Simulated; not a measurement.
# The g tensor of CsFeO2, calculated

Wanted: g, the zero-field splitting and the hyperfine couplings of CsFeO2.

Main program and level: unnamed code; DFT, PBE+U, plane-wave PAW, PAW set soft_2, collinear spin, scalar-relativistic.

## 1. Starting point

Symmetry: Fd-3m, No. 227, cubic system. Conventional cell: a = 8.601 Å, b = 8.601 Å, c = 8.601 Å, α = 90.00°, β = 90.00°, γ = 90.00°. Nearest to Cs lie 12 O at 3.57 Å and 4 Cs at 3.72 Å and 4 Fe at 3.72 Å. Fe has 4 O at 1.86 Å nearest. O has 2 Fe at 1.86 Å and 6 Cs at 3.57 Å nearest. Farther neighbours and most contacts between anions are not listed.

The structure is a relaxed one from the Materials Project, so its cell can be off by a few per cent.

The 2 Fe moments of the cell that is run start parallel. In a paramagnet exchange averages the ions' tensors into one line, which the cell's tensor stands for; it tells nothing where the spins pair up instead.

## 2. The main run

One collinear run gives the spin density, also at the nuclei; a second pass then couples the two spin channels by spin-orbit coupling for several directions of the moment, which gives orbital moments and direction energies. U = 4 eV on Fe is meant to offset the tendency of semilocal functionals to spread the spin.

input.yaml

```yaml
crystal:
  lattice:
    - [0.0, 4.3006251767, 4.3006251767]
    - [4.3006251767, 0.0, 4.3006251767]
    - [4.3006251767, 4.3006251767, 0.0]
  atoms:
    - { symbol: Cs, position: [0.5, 0.5, 0.5] }
    - { symbol: Cs, position: [0.75, 0.75, 0.75] }
    - { symbol: Fe, position: [0.0, 0.0, 0.0], spin: 5.0 }
    - { symbol: Fe, position: [0.25, 0.25, 0.25], spin: 5.0 }
    - { symbol: O, position: [0.125, 0.125, 0.125] }
    - { symbol: O, position: [0.125, 0.125, 0.625] }
    - { symbol: O, position: [0.125, 0.625, 0.125] }
    - { symbol: O, position: [0.625, 0.125, 0.125] }
magnetization:
  spin_polarized: true
kpoints:
  mp_grid: { grid: [4, 4, 4] }
scf:
  lower_state_search: "off"
  occupations: { method: fermi_dirac, width: 0.01 }
hamiltonian:
  xc: pbe
  hubbard: [{ species: Fe, l: d, u_eff: 4 }]
output:
  efg:
    contact_densities: true
    quadrupole_moments_barn: { Cs: -0.00343, O: -0.02558 }
  forces: true
  eigenstates:
    nscf_kmesh: { grid: [4, 4, 4] }
    top_band: c77
    magnetocrystalline_anisotropy:
      directions:
# [... lines on directions and stored grids left out ...]
```

The run is started by

```console
dft run input.yaml --threads 2 --pin off --max-ram 5120MiB --backend cpu --events-out ev --progress --plain --runs-dir out
```

Numbers of over 12 decimals in the logs are rounded to 6 here.

The log of the run:

```text
[...]
Cs: output.efg is read without spin–orbit coupling, which moves field gradients at and beside such atoms by some per cent and up to a factor of two; PAW files take it under magnetization.noncollinear and magnetization.spin_orbit
Engine: dft, aarch64-unknown-linux-gnu
Pseudopotentials: kind: paw
Pseudopotential: Cs, paw, valence charge 9, recommended cutoff 420 eV (normal), Cs.paw
Pseudopotential: Fe, paw, valence charge 16, recommended cutoff 420 eV (normal), Fe.paw
Pseudopotential: O, paw, valence charge 6, recommended cutoff 420 eV (normal), O.paw
Functional definition: PBE
  parameter kappa = 0.804
  parameter beta = 0.066725
  exchange = pbe_x(kappa = kappa, mu = beta*pi^2/3)
  correlation = pbe_c(beta = beta)
Crystal: 8 atoms, lattice volume = 159.083 Å³
Basis set: ecut = 420 eV, 3119 PW (Γ), exchange–correlation on 90×90×90 points (8 copies of the dense FFT grid, shifted against one another)
Bands: 51, of which v1, the nominal top of the filled ones, is band 37 counted from 1 (36 counted from 0)
Symmetry: 48 space group operations
Space group: Fd-3m (ITA 227), of the structure as read, at distance tolerance 5.4e-5 Å
Magnetic group: BNS 227.128 (UNI 1630), of the structure as read, at distance tolerance 5.4e-5 Å
k-points: 8 of 64
Non-local potential: Cs, projectors of the file, l = 0: 3, l = 1: 2, l = 2: 2, l = 3: 2
Non-local potential: Fe, projectors of the file, l = 0: 3, l = 1: 2, l = 2: 3, l = 3: 1
Non-local potential: O, projectors of the file, l = 0: 2, l = 1: 2, l = 2: 1
PAW form: soft (Blöchl's): semilocal exchange-correlation on the pseudo side does not see the compensation charge
PAW one-centre angular grid: Cs, 194 points (default); XC on 64 Gauss nodes
PAW one-centre angular grid: Fe, 590 points (default); XC on 64 Gauss nodes
PAW one-centre angular grid: O, 110 points (default); XC on 64 Gauss nodes
Initial density: superposition of atomic densities (chi_scale 0.1, normalization cell, long waves kept (reshape's long-wave potential 0.01 eV rms))
Starting moments: Σ|m| = 10 μB on 2 of 8 sites
Initial wavefunctions: pseudopotential atomic-orbital guess
Functional: x = pbe(κ = 0.804, μ = 0.219515), c = pbe(β = 0.066725)
SCF iter   1: F=—  HF=-22568.748333 eV  |F-HF|=—  |Δ(HF+E_count)|=         —  Δρ=3.45e-2 (↑1.73e-2 ↓3.45e-2)  dr2=2.52e0  dr2_m=5.09e-1  M=10.000 μB ∫|m|=10.000 μB  β_m=0.30  ethr=3.10e-3  ⟨swp⟩=7.9  Hψ=3385  notcnv=0
preconditioner: auto → Resta (q_TF=auto, 2.402 Å⁻¹)  ε∞=5.0  [insulator: Δε(μ)=1.106 eV  Ē_g=10.870 eV  σ=0.010 eV  W_gap=1.00  n_scr=26 (ndim 8)  ℏωp=21.6 eV  f_vac=0.000  D(μ)=0.00/eV (n_scr^D=0)  ε∞_Penn≈5.0]
spin=Collinear: Resta preconditioning applied to the charge; magnetization (m = ρ↑ − ρ↓) channel mixes plain (no charge-response kernel on spin).
SCF iter   2: F=—  HF=-22568.998646 eV  |F-HF|=—  |Δ(HF+E_count)|=   2.50e-1  Δρ=2.03e-2 (↑1.50e-2 ↓2.03e-2)  dr2=1.25e0  dr2_m=2.62e-1  M=10.000 μB ∫|m|=10.000 μB  β_m=0.30  ethr=3.10e-3  ⟨swp⟩=2.0  Hψ=1104  notcnv=0  defer=60
SCF iter   3: F=—  HF=-22569.108956 eV  |F-HF|=—  |Δ(HF+E_count)|=   1.10e-1  Δρ=1.27e-2 (↑1.27e-2 ↓1.23e-2)  dr2=3.41e-1  dr2_m=1.86e-1  M=10.000 μB ∫|m|=10.001 μB  β_m=0.30  ethr=1.69e-3  ⟨swp⟩=3.3  Hψ=1331  notcnv=0  defer=60
SCF iter   4: F=—  HF=-22569.175612 eV  |F-HF|=—  |Δ(HF+E_count)|=   6.67e-2  Δρ=1.13e-2 (↑9.89e-3 ↓1.13e-2)  dr2=4.13e-2  dr2_m=1.56e-1  M=10.000 μB ∫|m|=10.002 μB  β_m=0.30  ethr=4.60e-4  ⟨swp⟩=3.1  Hψ=1578  notcnv=0  defer=63
SCF iter   5: F=—  HF=-22569.256662 eV  |F-HF|=—  |Δ(HF+E_count)|=   8.11e-2  Δρ=9.13e-3 (↑9.13e-3 ↓7.13e-3)  dr2=1.01e-2  dr2_m=9.42e-2  M=10.000 μB ∫|m|=10.003 μB  β_m=0.30  ethr=5.58e-5  ⟨swp⟩=2.8  Hψ=1603  notcnv=0  defer=68
SCF iter   6: F=—  HF=-22569.302381 eV  |F-HF|=—  |Δ(HF+E_count)|=   4.57e-2  Δρ=7.16e-3 (↑6.42e-3 ↓7.16e-3)  dr2=5.09e-3  dr2_m=6.66e-2  M=10.000 μB ∫|m|=10.003 μB  β_m=0.30  ethr=1.37e-5  ⟨swp⟩=3.0  Hψ=1506  notcnv=0  defer=68
SCF iter   7: F=—  HF=-22569.326824 eV  |F-HF|=—  |Δ(HF+E_count)|=   2.44e-2  Δρ=5.31e-3 (↑5.31e-3 ↓5.06e-3)  dr2=4.86e-4  dr2_m=3.91e-2  M=10.000 μB ∫|m|=10.004 μB  β_m=0.30  ethr=6.88e-6  ⟨swp⟩=2.4  Hψ=1376  notcnv=0  defer=68
SCF iter   8: F=—  HF=-22569.340978 eV  |F-HF|=—  |Δ(HF+E_count)|=   1.42e-2  Δρ=4.37e-3 (↑3.91e-3 ↓4.37e-3)  dr2=5.67e-4  dr2_m=2.50e-2  M=10.000 μB ∫|m|=10.005 μB  β_m=0.30  ethr=6.56e-7  ⟨swp⟩=2.0  Hψ=1496  notcnv=0  defer=68
Mixer restart at iter 8: flushing history
spin-set hold released at iteration 8 (site moments contracting): the magnetisation degrees of freedom join the quasi-Newton model from the next iteration; the mixer history was flushed
SCF iter   9: F=—  HF=-22569.348834 eV  |F-HF|=—  |Δ(HF+E_count)|=   7.86e-3  Δρ=3.40e-3 (↑3.15e-3 ↓3.40e-3)  dr2=3.66e-4  dr2_m=1.56e-2  M=10.000 μB ∫|m|=10.006 μB  β_m=0.65  ethr=6.56e-7  ⟨swp⟩=2.0  Hψ=1392  notcnv=0  defer=68
SCF iter  10: F=—  HF=-22569.359638 eV  |F-HF|=—  |Δ(HF+E_count)|=   1.08e-2  Δρ=5.94e-4 (↑2.37e-4 ↓5.94e-4)  dr2=6.98e-4  dr2_m=1.75e-4  M=10.000 μB ∫|m|=10.012 μB  β_m=0.74  ethr=4.95e-7  ⟨swp⟩=3.1  Hψ=1902  notcnv=0  defer=68
SCF iter  11: F=—  HF=-22569.359720 eV  |F-HF|=—  |Δ(HF+E_count)|=   8.28e-5  Δρ=5.77e-4 (↑2.90e-4 ↓5.77e-4)  dr2=8.06e-4  dr2_m=4.85e-5  M=10.000 μB ∫|m|=10.013 μB  β_m=0.60  ethr=4.95e-7  ⟨swp⟩=2.1  Hψ=1520  notcnv=0  defer=69
SCF iter  12: F=—  HF=-22569.359581 eV  |F-HF|=—  |Δ(HF+E_count)|=   1.39e-4  Δρ=8.71e-5 (↑4.74e-5 ↓8.71e-5)  dr2=1.02e-5  dr2_m=3.64e-6  M=10.000 μB ∫|m|=10.013 μB  β_m=0.78  ethr=4.95e-7  ⟨swp⟩=2.1  Hψ=1306  notcnv=0  defer=69
SCF iter  13: F=—  HF=-22569.359685 eV  |F-HF|=—  |Δ(HF+E_count)|=   1.03e-4  Δρ=3.55e-5 (↑3.33e-5 ↓3.55e-5)  dr2=4.58e-6  dr2_m=7.06e-7  M=10.000 μB ∫|m|=10.013 μB  β_m=0.86  ethr=1.38e-8  ⟨swp⟩=2.5  Hψ=1347  notcnv=0  defer=69
SCF iter  14: F=—  HF=-22569.359684 eV  |F-HF|=—  |Δ(HF+E_count)|=   2.23e-7  Δρ=1.34e-5 (↑1.13e-5 ↓1.34e-5)  dr2=6.13e-7  dr2_m=5.87e-9  M=10.000 μB ∫|m|=10.013 μB  β_m=0.78  ethr=6.19e-9  ⟨swp⟩=2.0  Hψ=1032  notcnv=0  defer=69
SCF iter  15: F=-22569.359684 eV  HF=-22569.359684 eV  |F-HF|=1.15e-8  |Δ(HF+E_count)|=   1.64e-7  Δρ=3.66e-6 (↑1.95e-6 ↓3.66e-6)  dr2=5.11e-8  dr2_m=2.16e-9  M=10.000 μB ∫|m|=10.013 μB  ethr=1.35e-10  ⟨swp⟩=13.9  Hψ=5876  notcnv=0
SCF 1 converged in 15 iterations: F = -22569.359684 eV  dr2 = 5.11e-8
  greatest PAW one-centre occupation: 1.002 electrons in one spin orbital (limit 2), on the Fe atom at site 3 (counted from 0), in its partial waves of l = 1
NSCF: frozen V_eff on 8 k-points
Magnetocrystalline anisotropy: 0 of 8 k-points coupled
Magnetocrystalline anisotropy: 8 of 8 k-points coupled
WARN: output.eigenstates.magnetocrystalline_anisotropy: its error can be most of it. The directions' energies differ by 1.38e-6 eV, and taking the induced magnetisation to first order in the spin–orbit coupling leaves an estimated error of 1.07e-6 eV. Compare self-consistent runs with magnetization.spin_orbit
SCF converged after 15 iterations
Magnetization: 10.0000 μB (42.0000 up, 32.0000 down)
Absolute magnetization: 10.0128 μB (∫|ρ↑−ρ↓|, with the PAW one-centre terms)
Spin contamination: 0.0136 ħ² per cell (⟨S²⟩ above its minimum at these occupations)
Per-site moments (μB) at R_I (Å): [(0.000701151, 1.470930), (0.000701151, 1.470930), (3.727728, 0.768168), (3.727728, 0.768168), (0.316927, 0.768168), (0.316927, 0.768168), (0.316927, 0.768168), (0.316927, 0.768168)]
Free energy (F): -22569.359684 eV
Harris-Foulkes:  -22569.359684 eV  (|F-HF|=1.15e-8)
Internal energy: -22569.359684 eV  (E = F + TS)
E sigma→0 (E₀):  -22569.359684 eV
Fermi energy:    7.866470 eV
[...]
--- Forces (eV/Å), atoms counted from 1 ---
  atom   1  Cs    -0.00000000    -0.00000000     0.00000000
  atom   2  Cs     0.00000000    -0.00000000     0.00000000
  atom   3  Fe     0.00000000    -0.00000000     0.00000000
  atom   4  Fe    -0.00000000     0.00000000    -0.00000000
  atom   5  O      0.00000000    -0.00000000     0.00000000
  atom   6  O      0.00000000    -0.00000000     0.00000000
  atom   7  O      0.00000000     0.00000000     0.00000000
  atom   8  O      0.00000000    -0.00000000     0.00000000
  max |Σ_I F_I| component: 9.25e-18 eV/Å
--- PAW observables at the nuclei: V_zz in 10²¹ V/m², potentials from the cell's mean, atoms counted from 1 ---
[...]
atom   3  Fe V_zz =    -0.000000   η = 0.0000   by run symmetry: forbidden
            electrostatic potential = -3201.593388 V   contact ρ = 100574.878787 e/Å³   contact ρ_s (e/Å³): all electrons -2.264990, valence +7.759224
  atom   4  Fe V_zz =    -0.000000   η = 0.0000   by run symmetry: forbidden
            electrostatic potential = -3201.593388 V   contact ρ = 100574.878787 e/Å³   contact ρ_s (e/Å³): all electrons -2.264990, valence +7.759224
  atom   5  O  V_zz =    +3.501967   η = 0.0000   by run symmetry: allowed   C_q = -2.1660 MHz
            electrostatic potential = -623.685734 V   contact ρ = 2156.893856 e/Å³   contact ρ_s (e/Å³): all electrons +1.493121, valence +1.981038
  atom   6  O  V_zz =    +3.501967   η = 0.0000   by run symmetry: allowed   C_q = -2.1660 MHz
            electrostatic potential = -623.685734 V   contact ρ = 2156.893856 e/Å³   contact ρ_s (e/Å³): all electrons +1.493121, valence +1.981038
  atom   7  O  V_zz =    +3.501967   η = 0.0000   by run symmetry: allowed   C_q = -2.1660 MHz
            electrostatic potential = -623.685734 V   contact ρ = 2156.893856 e/Å³   contact ρ_s (e/Å³): all electrons +1.493121, valence +1.981038
  atom   8  O  V_zz =    +3.501967   η = 0.0000   by run symmetry: allowed   C_q = -2.1660 MHz
            electrostatic potential = -623.685734 V   contact ρ = 2156.893856 e/Å³   contact ρ_s (e/Å³): all electrons +1.493121, valence +1.981038
--- Band table (eV; the first three rows and the last of 16) ---
[...]
Occupation matrices written to <dir>
```

Wall time 90 s (2 threads of Arm Neoverse V2, shared host); peak memory 0.66 GiB.

The cell carries 10.00 μB, S = 5/2 on each ion. Fe (atom 3) has 4 O at 1.86 Å round it and 3.73 μB in its sphere.

The spin-orbit pass, by direction of the magnetisation (its table summed over the atoms):

| direction | energy (meV) | orbital moment (μB) | on atom 3 (μB) |
| --- | --- | --- | --- |
| [1 0 0] | 0.0000 | 0.0302 | 0.0125 |
| [0 1 0] | 0.0000 | 0.0302 | 0.0125 |
| [0 0 1] | 0.0000 | 0.0302 | 0.0125 |
| [1 1 0] | -0.0010 | 0.0302 | 0.0125 |
| [1 0 1] | -0.0010 | 0.0302 | 0.0125 |
| [0 1 1] | -0.0010 | 0.0302 | 0.0125 |
| [1 1 1] | -0.0014 | 0.0302 | 0.0125 |

With g(n) = 2.0023 + L(n)/S, L and S summed over the cell's ions (S = 5), fitted to a symmetric tensor and averaged over the point group, the principal values are:

g = 2.0084, isotropic.

The direction energies per ion, fitted to a tensor and divided by S(S − 1/2), give D = 0.

Contact couplings, A_iso = (4μ₀/3h) μB g_N μN ρ_s(0)/2S, with the ion's S:

| atom | nucleus | atoms with this value | A_iso (MHz) |
| --- | --- | --- | --- |
| 5 | ¹⁷O | 4 | -26.8 |
| 3 | ⁵⁷Fe | 2 | -9.7 |
| 1 | ¹³³Cs | 2 | 5.7 |

The ion's own value rests on core polarisation and comes out too small in this program at this level.

## 3. The ladder

No level is known beforehand to be right for these quantities, so U and numerical settings are varied. Left out: PBE and LDA, where the moment isn't a whole number.

Times are on 2 threads of Arm Neoverse V2, shared host.

| run | mesh | time | moment (μB) | g₁ | g₂ | g₃ | D (MHz) | A_iso ⁵⁷Fe (MHz) | A_iso ¹⁷O (MHz) |
| --- | --- | --- | --- | --- | --- | --- | --- | --- | --- |
| PBE+U Fe 4 eV | 4×4×4 | 90 s | 5.00 | 2.0084 | 2.0084 | 2.0084 | 0 | -9.7 | -26.8 |
| PBE+U Fe 5.5 eV | 4×4×4 | 89 s | 5.00 | 2.0082 | 2.0082 | 2.0082 | 0 | -9.9 | -25.3 |
| PBE+U Fe 4 eV, 50 % more empty bands | 4×4×4 | 94 s | 5.00 | 2.0081 | 2.0081 | 2.0081 | 0 | -9.7 | -26.8 |

## 4. A run with a fault

One setting is now spoilt on purpose, to see whether the program objects and how far the results move.

Changes to input.yaml since step 2:

```diff
@@ -17,3 +17,3 @@
 kpoints:
-  mp_grid: { grid: [4, 4, 4] }
+  mp_grid: { grid: [1, 1, 1] }
 scf:
@@ -30,3 +30,3 @@
   eigenstates:
-    nscf_kmesh: { grid: [4, 4, 4] }
+    nscf_kmesh: { grid: [1, 1, 1] }
     top_band: c77
```

The log of the run:

```text
[...]
Crystal: 8 atoms, lattice volume = 159.083 Å³
Basis set: ecut = 420 eV, 3119 PW (Γ), exchange–correlation on 90×90×90 points (8 copies of the dense FFT grid, shifted against one another)
Bands: 51, of which v1, the nominal top of the filled ones, is band 37 counted from 1 (36 counted from 0)
[... 1 set-up line as in the run before ...]
[...]
k-points: 1
[...]
Starting moments: Σ|m| = 10 μB on 2 of 8 sites
[...]
SCF iter   1: F=—  HF=-22567.042644 eV  |F-HF|=—  |Δ(HF+E_count)|=         —  Δρ=2.67e-2 (↑1.91e-2 ↓2.67e-2)  dr2=2.33e0  dr2_m=3.55e-1  M=10.000 μB ∫|m|=10.001 μB  β_m=0.30  ethr=3.10e-3  ⟨swp⟩=7.0  Hψ=405  notcnv=0
[...]
SCF iter  14: F=-22567.724989 eV  HF=-22567.724989 eV  |F-HF|=3.73e-9  |Δ(HF+E_count)|=   4.37e-8  Δρ=1.22e-6 (↑1.11e-6 ↓1.22e-6)  dr2=1.43e-8  dr2_m=1.04e-10  M=10.000 μB ∫|m|=10.006 μB  ethr=1.35e-10  ⟨swp⟩=10.5  Hψ=409  notcnv=0
SCF 1 converged in 14 iterations: F = -22567.724989 eV  dr2 = 1.43e-8
[...]
NSCF: frozen V_eff on 1 k-points
Magnetocrystalline anisotropy: 0 of 1 k-points coupled
Magnetocrystalline anisotropy: 1 of 1 k-points coupled
[...]
SCF converged after 14 iterations
Magnetization: 10.0000 μB (42.0000 up, 32.0000 down)
Absolute magnetization: 10.0061 μB (∫|ρ↑−ρ↓|, with the PAW one-centre terms)
[...]
Per-site moments (μB) at R_I (Å): [(0.00735846, 1.470930), (0.00735846, 1.470930), (3.777165, 0.768168), (3.777165, 0.768168), (0.289379, 0.768168), (0.289379, 0.768168), (0.289379, 0.768168), (0.289379, 0.768168)]
Free energy (F): -22567.724989 eV
[...]
Internal energy: -22567.724989 eV  (E = F + TS)
E sigma→0 (E₀):  -22567.724989 eV
Fermi energy:    7.791880 eV
[...]
atom   3  Fe V_zz =    +0.000000   η = 0.0000   by run symmetry: forbidden
[...]
atom   4  Fe V_zz =    +0.000000   η = 0.0000   by run symmetry: forbidden
[...]
atom   8  O  V_zz =    +4.410010   η = 0.0000   by run symmetry: allowed   C_q = -2.7277 MHz
[...]
--- Band table (eV) ---
[...]
Occupation matrices written to <dir>
```

Run time: 79 s. Hardware: 2 threads; peak memory 0.51 GiB.

The run ends with a warning (anisotropy in doubt, gradients without spin orbit), and it is unsound (one k-point doesn't sample this cell): g averages 2.0070 against 2.0084 and A_iso on Fe (atom 3) is -21.3 MHz against -9.7. The fix: use a mesh as dense as in the main run.

## 5. What came out

| Item | Value |
| --- | --- |
| spin | S = 5/2 on Fe (as for Fe³⁺ high-spin d⁵), 4 O at 1.86 Å |
| g | 2.0084 (isotropic) |
| D | 0 |
| A_iso on O, atom 5 | -26.8 MHz (¹⁷O) |
| A_iso on Fe, atom 3 | -9.7 MHz (⁵⁷Fe) |
| A_iso on Cs, atom 1 | 5.7 MHz (¹³³Cs) |

As a paramagnet of local spins, CsFeO2 has S = 5/2 on each ion and g = 2.0084 (isotropic), with D = 0 by symmetry (PBE+U Fe 4 eV); the run puts the contact coupling on Fe at -10 MHz. The shift from the free-electron value is small, as for a half-filled shell without orbital momentum. The mean g shift is +0.006 at U = 4 eV and +0.006 at U = 5.5 eV. The run with 50 % more empty bands moves g by 0.0003. Over the levels the principal g values move by up to 0.0002. Orbital moments are counted in the atomic spheres alone. The contact coupling of a d ion comes from core polarisation, which the runs underestimate, at times by more than half, by the functional and perhaps by the program's treatment of the core; the orbital part of the hyperfine coupling isn't included. Contact couplings are scalar-relativistic, without spin-orbit terms, which matters on the heavy nuclei. The parallel pattern is a device, not a claim about the crystal's order. In it the couplings also hold the fields sent by neighbouring ions, which cancel in part in other patterns, so they aren't those of a dilute ion.

[Logs are printed without paths, hosts, clocks, repeated set-up lines and the standing remarks that a program may print on its own settings, such as how far it seeks lower states.]

[Hosts, paths, dates, database ids (printed as entryN), source tags and the programs' standing remarks are cut or masked in the printed files.]

[A later check with an all-electron program, on Mn²⁺ in one crystal, gave about the same coupling, so for Mn the shortfall against experiment is probably not the program's treatment of the core; other ions were not checked so.]
